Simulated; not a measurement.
# Collinear magnetic orders of VBr3, part 2 of 3

A self-consistent run ends on one state, which hangs on the start. Several orders of VBr3 are therefore started and their energies compared.

Plane-wave spin-polarised DFT; first run at PBEsol with U = 3.2 eV on V d; each input names its own settings.

So far, largest site moment (μB): step 2 (order 1, typed as ferro ++) 1.93.

### 3. Run 2 (antiferro q=(0,0,1/2) +−+−)

Level of this step: PBEsol with U = 3.2 eV on V d; plane-wave spin-polarised DFT, collinear, default PAW files, self-consistent single point.

Wavevectors q are in fractions of the reciprocal vectors of the first cell as typed.

Now an order with opposed moments, at the same cutoff and smearing.

The shells start from the occupation matrices of the lowest run so far, in the hope that the orders share one orbital state.

The cell is doubled to 16 atoms to hold this order.

input.yaml reads:

```yaml
crystal:
  lattice:
    - [9.9426835991, 0.0, 0.0]
    - [-4.9713417996, 8.6106165786, 0.0]
    - [0.0, 0.0, 6.72699]
  atoms:
    - { symbol: V, position: [0.66666667, 0.33333333, 0.125], spin: 2.0 }
    - { symbol: V, position: [0.66666667, 0.33333333, 0.625], spin: -2.0 }
    - { symbol: V, position: [0.33333333, 0.66666667, 0.375], spin: 2.0 }
    - { symbol: V, position: [0.33333333, 0.66666667, 0.875], spin: -2.0 }
    - { symbol: Br, position: [0.44195, 0.220975, 0.375] }
    - { symbol: Br, position: [0.44195, 0.220975, 0.875] }
    - { symbol: Br, position: [0.779025, 0.220975, 0.375] }
    - { symbol: Br, position: [0.779025, 0.220975, 0.875] }
    - { symbol: Br, position: [0.779025, 0.55805, 0.375] }
    - { symbol: Br, position: [0.779025, 0.55805, 0.875] }
    - { symbol: Br, position: [0.55805, 0.779025, 0.125] }
    - { symbol: Br, position: [0.55805, 0.779025, 0.625] }
    - { symbol: Br, position: [0.220975, 0.779025, 0.125] }
    - { symbol: Br, position: [0.220975, 0.779025, 0.625] }
    - { symbol: Br, position: [0.220975, 0.44195, 0.125] }
    - { symbol: Br, position: [0.220975, 0.44195, 0.625] }
magnetization:
  spin_polarized: true
kpoints:
  mp_grid: { grid: [4, 4, 5] }
hamiltonian:
  xc: pbesol
  hubbard:
    occupation_matrices:
      a0_more:
        matrix:
          - [0.994, 0.0, 0.0, 0.0003, -0.0012]
          - [0.0, 0.3364, -0.0005, 0.0, 0.0]
          - [0.0, -0.0005, 0.3351, 0.0, 0.0]
          - [0.0003, 0.0, 0.0, 0.9321, 0.2155]
          - [-0.0012, 0.0, 0.0, 0.2155, 0.2282]
      a0_less:
        matrix:
          - [0.05, 0.0, 0.0, 0.0002, -0.0001]
          - [0.0, 0.2084, -0.0008, 0.0, 0.0]
          - [0.0, -0.0008, 0.206, 0.0, 0.0]
          - [0.0002, 0.0, 0.0, 0.0817, -0.0045]
          - [-0.0001, 0.0, 0.0, -0.0045, 0.0964]
      a1_more:
        matrix:
          - [0.994, 0.0, 0.0, -0.0012, -0.0003]
          - [0.0, 0.335, 0.0003, 0.0, 0.0]
          - [0.0, 0.0003, 0.3366, 0.0, 0.0]
          - [-0.0012, 0.0, 0.0, 0.2175, -0.197]
          - [-0.0003, 0.0, 0.0, -0.197, 0.9428]
      a1_less:
        matrix:
          - [0.05, 0.0, 0.0, -0.0002, 0.0001]
          - [0.0, 0.2059, 0.0006, 0.0, 0.0]
          - [0.0, 0.0006, 0.2085, 0.0, 0.0]
          - [-0.0002, 0.0, 0.0, 0.0966, 0.0041]
          - [0.0001, 0.0, 0.0, 0.0041, 0.0815]
    sites:
      - { site: 0, l: d, u_eff: 3.2, starting_ns: [{ spin: up, occupation_matrix: a0_more }, { spin: down, occupation_matrix: a0_less }] }
      - { site: 1, l: d, u_eff: 3.2, starting_ns: [{ spin: up, occupation_matrix: a0_less }, { spin: down, occupation_matrix: a0_more }] }
      - { site: 2, l: d, u_eff: 3.2, starting_ns: [{ spin: up, occupation_matrix: a1_more }, { spin: down, occupation_matrix: a1_less }] }
      - { site: 3, l: d, u_eff: 3.2, starting_ns: [{ spin: up, occupation_matrix: a1_less }, { spin: down, occupation_matrix: a1_more }] }
scf:
  occupations: { method: fermi_dirac, width: 0.1 }
  lower_state_search: "off"
checkpoint:
  write: ground.run
  compress: false
  write_wavefunctions: false
  write_every: 100000
output:
  write_density: true
  write_potential: true
  elf: true
  volumetric_format: npy
```

Run with:

```bash
dft run input.yaml --threads 8 --pin off --max-ram 15360MiB --backend cpu --events-out ev --progress --plain --runs-dir out
```

Numbers of over 12 decimals in the logs are rounded to 6 here.

The log of the run:

```text
Warning: crystal.symmetry: narrowed to the stabiliser of the occupation matrices — unitary ops 12 → 1, anti-unitary 12 → 1; lowered by the specified shells (site 0, l: d), (site 1, l: d), (site 2, l: d), (site 3, l: d); largest admitted image defect 4.4e-16, smallest excluded 9.2e-5 — at a rounding scale rather than a splitting's, so precision (not physics) most likely lowered the group: (i) a fixed point transcribed at too few decimals — re-emit the block at full precision (to 7 decimals or more, rounded to nearest) from a symmetrised source (a converged report's `n_mat` / `n_mat_spinor`) (of a frozen-density pass: [rest of the remark cut]
[...]
Crystal: 16 atoms, lattice volume = 575.915 Å³
Basis set: ecut = 420 eV, 11219 PW (Γ)
Bands: 88, of which v1, the nominal top of the filled ones, is band 68 counted from 1 (67 counted from 0)
Symmetry: 1 space group operations
k-points: 42 of 80 (time reversal used)
[...]
Starting moments: Σ|m| = 8 μB on 4 of 16 sites
[...]
the translation (0, 0, 0.5) carries every atom to within crystal.symmetry.tolerance of an atom of its element with the starting moment reversed, but both spin channels are solved: the dense FFT box has an odd point count along it
SCF iter   1: F=—  HF=-44388.611686 eV  |F-HF|=—  |Δ(HF+E_count)|=         —  Δρ=4.09e-2 (↑4.09e-2 ↓4.09e-2)  dr2=7.99e1  dr2_m=1.29e0  M=-0.000 μB ∫|m|=11.227 μB  β_m=1.00  ethr=3.10e-3  ⟨swp⟩=8.0  Hψ=33824  notcnv=0
[...]
SCF iter  15: F=—  HF=-44382.500071 eV  |F-HF|=—  |Δ(HF+E_count)|=   1.24e-4  Δρ=1.00e-4 (↑1.00e-4 ↓1.00e-4)  dr2=1.40e-6  dr2_m=5.28e-5  M=0.000 μB ∫|m|=9.688 μB  β_m=0.30  ethr=7.12e-11  ⟨swp⟩=5.1  Hψ=23999  notcnv=0
[...]
spin-set hold released at iteration 15 (site moments' squared step at or under half its running peak, from the soft ceiling on): the magnetisation degrees of freedom join the quasi-Newton model from the next iteration; the mixer history was flushed
SCF iter  16: F=—  HF=-44382.500143 eV  |F-HF|=—  |Δ(HF+E_count)|=   7.20e-5  Δρ=8.55e-5 (↑8.55e-5 ↓8.55e-5)  dr2=1.25e-6  dr2_m=3.84e-5  M=0.000 μB ∫|m|=9.683 μB  β_m=0.58  ethr=7.12e-11  ⟨swp⟩=3.0  Hψ=15554  notcnv=0
[...]
SCF iter  20: F=-44382.500261 eV  HF=-44382.500261 eV  |F-HF|=9.14e-9  |Δ(HF+E_count)|=   1.57e-8  Δρ=1.13e-6 (↑1.13e-6 ↓1.13e-6)  dr2=2.34e-8  dr2_m=2.83e-9  M=-0.000 μB ∫|m|=9.659 μB  ethr=7.12e-11  ⟨swp⟩=1.4  Hψ=20024  notcnv=0
SCF 1 converged in 20 iterations: F = -44382.500261 eV  dr2 = 2.34e-8
[...]
WARN: The output density's exchange-correlation potential varies sharply where the density is thin. Do not read a vacuum level from v_tot or v_xc, or from such a field of the output density. On a cell that repeats whose density bears no net charge and no dipole along the vacuum's axis use v_es (v_loc + v_h of the components); under efield.dipole_correction with no amplitude use v_es + v_field, which holds any externa [...]
SCF converged after 20 iterations
Magnetization: -0.0000 μB (68.0000 up, 68.0000 down)
Absolute magnetization: 9.6337 μB (∫|ρ↑−ρ↓|, with the PAW one-centre terms)
[...]
Per-site moments (μB) at R_I (Å): [(1.900390, 1.057506), (-1.900392, 1.057506), (1.900391, 1.057506), (-1.900390, 1.057506), (0.000579112, 1.057506), (-0.000578745, 1.057506), (0.000894926, 1.057506), (-0.000894512, 1.057506), (0.000352193, 1.057506), (-0.000351761, 1.057506), (0.000578658, 1.057506), (-0.000579017, 1.057506), (0.000352247, 1.057506), (-0.000352732, 1.057506), (0.000894208, 1.057506), (-0.000894466, 1.057506)]
Free energy (F): -44382.500261 eV
[...]
Internal energy: -44382.499327 eV  (E = F + TS)
E sigma→0 (E₀):  -44382.499794 eV
Entropy (-TS):   -0.000934 eV (-0.058 meV/atom)
Fermi energy:    2.186035 eV
[...]
--- Specified on-site occupations, and those of the state reported ---
  electrons in the specified blocks: 13.8734 specified, 13.8887 found
  site 3 (l=d) ↓: largest change of an orbital's occupation 0.0069; electrons 2.8259 specified, 2.8161 found; spectral distance 0.0067
  site 2 (l=d) ↑: largest change of an orbital's occupation 0.0069; electrons 2.8259 specified, 2.8161 found; spectral distance 0.0067
[...]
--- Band table (eV; the first three rows and the last of 84) ---
  k-point 0 ↑: bands = [... 64 lower, 0.9830, 0.9911, 0.9950, 1.0199, 3.0231, 3.0251, 3.8750, 3.8753, ... 16 higher]
  k-point 1 ↑: bands = [... 64 lower, 1.0106, 1.1210, 1.1483, 1.1578, 3.0866, 3.0892, 3.6871, 3.6875, ... 16 higher]
  k-point 2 ↑: bands = [... 64 lower, 1.0798, 1.1386, 1.3372, 1.3422, 3.2024, 3.2042, 3.4407, 3.4413, ... 16 higher]
  k-point 41 ↓: bands = [... 64 lower, 0.7874, 0.9123, 1.3128, 1.3776, 3.1975, 3.2140, 3.4171, 3.4770, ... 16 higher]
Occupation matrices written to <dir>
```

Run time: 2.3 min. Hardware: 8 threads of Arm Neoverse V2, shared host; peak memory 6 GiB.

Site moment by atom:

| atom | site moment (μB) |
| --- | --- |
| V1 | 1.90 |
| V2 | -1.90 |
| V3 | 1.90 |
| V4 | -1.90 |
| Br5 | 0.00 |
| Br6 | 0.00 |
| Br7 | 0.00 |
| Br8 | 0.00 |
| Br9 | 0.00 |
| Br10 | 0.00 |
| Br11 | 0.00 |
| Br12 | 0.00 |
| Br13 | 0.00 |
| Br14 | 0.00 |
| Br15 | 0.00 |
| Br16 | 0.00 |

The run ends antiferromagnetic, with moments up to 1.90 μB, 5.61 meV an atom below the first run in free energy.

### 4. Start 3: antiferro q=(0,1/2,0) +−−+

The shells start from the occupation matrices of the lowest run so far, in the hope that the orders share one orbital state.

This order needs a doubled cell of 16 atoms.

This run holds the same structure in another cell (b 9.943 → 19.885 Å, c 6.727 → 3.363 Å).

input.yaml reads:

```yaml
crystal:
  lattice:
    - [9.9426835991, 0.0, 0.0]
    - [-9.9426835992, 17.2212331572, 0.0]
    - [0.0, 0.0, 3.363495]
  atoms:
    - { symbol: V, position: [0.66666667, 0.166666665, 0.25], spin: 2.0 }
    - { symbol: V, position: [0.66666667, 0.666666665, 0.25], spin: -2.0 }
    - { symbol: V, position: [0.33333333, 0.333333335, 0.75], spin: -2.0 }
    - { symbol: V, position: [0.33333333, 0.833333335, 0.75], spin: 2.0 }
    - { symbol: Br, position: [0.44195, 0.1104875, 0.75] }
    - { symbol: Br, position: [0.44195, 0.6104875, 0.75] }
    - { symbol: Br, position: [0.779025, 0.1104875, 0.75] }
    - { symbol: Br, position: [0.779025, 0.6104875, 0.75] }
    - { symbol: Br, position: [0.779025, 0.279025, 0.75] }
    - { symbol: Br, position: [0.779025, 0.779025, 0.75] }
    - { symbol: Br, position: [0.55805, 0.3895125, 0.25] }
    - { symbol: Br, position: [0.55805, 0.8895125, 0.25] }
    - { symbol: Br, position: [0.220975, 0.3895125, 0.25] }
    - { symbol: Br, position: [0.220975, 0.8895125, 0.25] }
    - { symbol: Br, position: [0.220975, 0.220975, 0.25] }
    - { symbol: Br, position: [0.220975, 0.720975, 0.25] }
magnetization:
  spin_polarized: true
kpoints:
  mp_grid: { grid: [4, 2, 10] }
hamiltonian:
  xc: pbesol
  hubbard:
    occupation_matrices:
      a0_more:
        matrix:
          - [0.9871, 0.0, 0.0, 0.0003, -0.0011]
          - [0.0, 0.3359, -0.0013, 0.0, 0.0]
          - [0.0, -0.0013, 0.3321, 0.0, 0.0]
          - [0.0003, 0.0, 0.0, 0.9326, 0.2154]
          - [-0.0011, 0.0, 0.0, 0.2154, 0.2284]
      a0_less:
        matrix:
          - [0.0522, 0.0, 0.0, 0.0001, -0.0001]
          - [0.0, 0.2119, -0.0005, 0.0, 0.0]
          - [0.0, -0.0005, 0.2104, 0.0, 0.0]
          - [0.0001, 0.0, 0.0, 0.0846, -0.0038]
          - [-0.0001, 0.0, 0.0, -0.0038, 0.097]
      a1_more:
        matrix:
          - [0.9871, 0.0, 0.0, -0.001, -0.0003]
          - [0.0, 0.3319, 0.001, 0.0, 0.0]
          - [0.0, 0.001, 0.3361, 0.0, 0.0]
          - [-0.001, 0.0, 0.0, 0.2179, -0.1971]
          - [-0.0003, 0.0, 0.0, -0.1971, 0.9431]
      a1_less:
        matrix:
          - [0.0522, 0.0, 0.0, -0.0001, 0.0001]
          - [0.0, 0.2103, 0.0004, 0.0, 0.0]
          - [0.0, 0.0004, 0.212, 0.0, 0.0]
          - [-0.0001, 0.0, 0.0, 0.0971, 0.0035]
          - [0.0001, 0.0, 0.0, 0.0035, 0.0844]
    sites:
      - { site: 0, l: d, u_eff: 3.2, starting_ns: [{ spin: up, occupation_matrix: a0_more }, { spin: down, occupation_matrix: a0_less }] }
      - { site: 1, l: d, u_eff: 3.2, starting_ns: [{ spin: up, occupation_matrix: a0_less }, { spin: down, occupation_matrix: a0_more }] }
      - { site: 2, l: d, u_eff: 3.2, starting_ns: [{ spin: up, occupation_matrix: a1_less }, { spin: down, occupation_matrix: a1_more }] }
      - { site: 3, l: d, u_eff: 3.2, starting_ns: [{ spin: up, occupation_matrix: a1_more }, { spin: down, occupation_matrix: a1_less }] }
scf:
  occupations: { method: fermi_dirac, width: 0.1 }
  lower_state_search: "off"
checkpoint:
  write: ground.run
  compress: false
  write_wavefunctions: false
  write_every: 100000
```

The log of the run:

```text
Warning: crystal.symmetry: narrowed to the stabiliser of the occupation matrices — unitary ops 8 → 2, anti-unitary 8 → 2; lowered by the specified shells (site 0, l: d), (site 1, l: d), (site 2, l: d), (site 3, l: d); largest admitted image defect 8.9e-16, smallest excluded 4.3e-1 — at a splitting's scale: the group the occupation matrices' own texture admits
[...]
SCF iter  52: F=—  HF=-44382.409029 eV  |F-HF|=—  |Δ(HF+E_count)|=   6.45e-5  Δρ=8.64e-5 (↑8.64e-5 ↓8.63e-5)  dr2=3.52e-5  dr2_m=1.98e-5  M=-0.000 μB ∫|m|=9.887 μB  β_m=0.53  ethr=1.42e-11  ⟨swp⟩=7.0  Hψ=31002  notcnv=0  recentre
SCF iter  53: F=—  HF=-44382.409059 eV  |F-HF|=—  |Δ(HF+E_count)|=   2.95e-5  Δρ=7.50e-5 (↑7.50e-5 ↓7.47e-5)  dr2=2.67e-5  dr2_m=1.49e-5  M=-0.000 μB ∫|m|=9.887 μB  β_m=0.86  ethr=1.42e-11  ⟨swp⟩=4.8  Hψ=20355  notcnv=0  defer=231
Error: SIGTERM received: cancelled by the caller after 53 completed SCF iterations
```

The job ended after 4.9 min (8 threads; peak memory 4.3 GiB).

Residual by cycle:

cycle, log10 residual and a bar from the least value:
```
        1        1.9 ##############################
        6       -1.1 #####################
       10       -3.7 #############
       15       -5.7 ######
       20       -7.5 #
       25       -7.7 
       29       -7.7 
       34       -6.8 ###
       39       -5.4 #######
       44       -5.6 #######
       48       -7.1 ##
       53       -4.6 ##########
```

The run was cut off at its time limit.

After 53 cycles the residual stands at 2.7e-5.

The program's message: “Error: SIGTERM received: cancelled by the caller after 53 completed SCF iterations”

(Continued in part 3 of 3.)

[Logs and program files are shortened in this print: banners, set-up blocks, solver, clock and traceback lines can be left out without a mark of their own.]

[Logs are printed without paths, hosts, clocks, repeated set-up lines and the standing remarks that a program may print on its own settings, such as how far it seeks lower states.]

[Hosts, paths, dates, database ids (printed as entryN), source tags and the programs' standing remarks are cut or masked in the printed files.]

[Where a cell is said to come from a database of computed structures, the database is the Materials Project.]
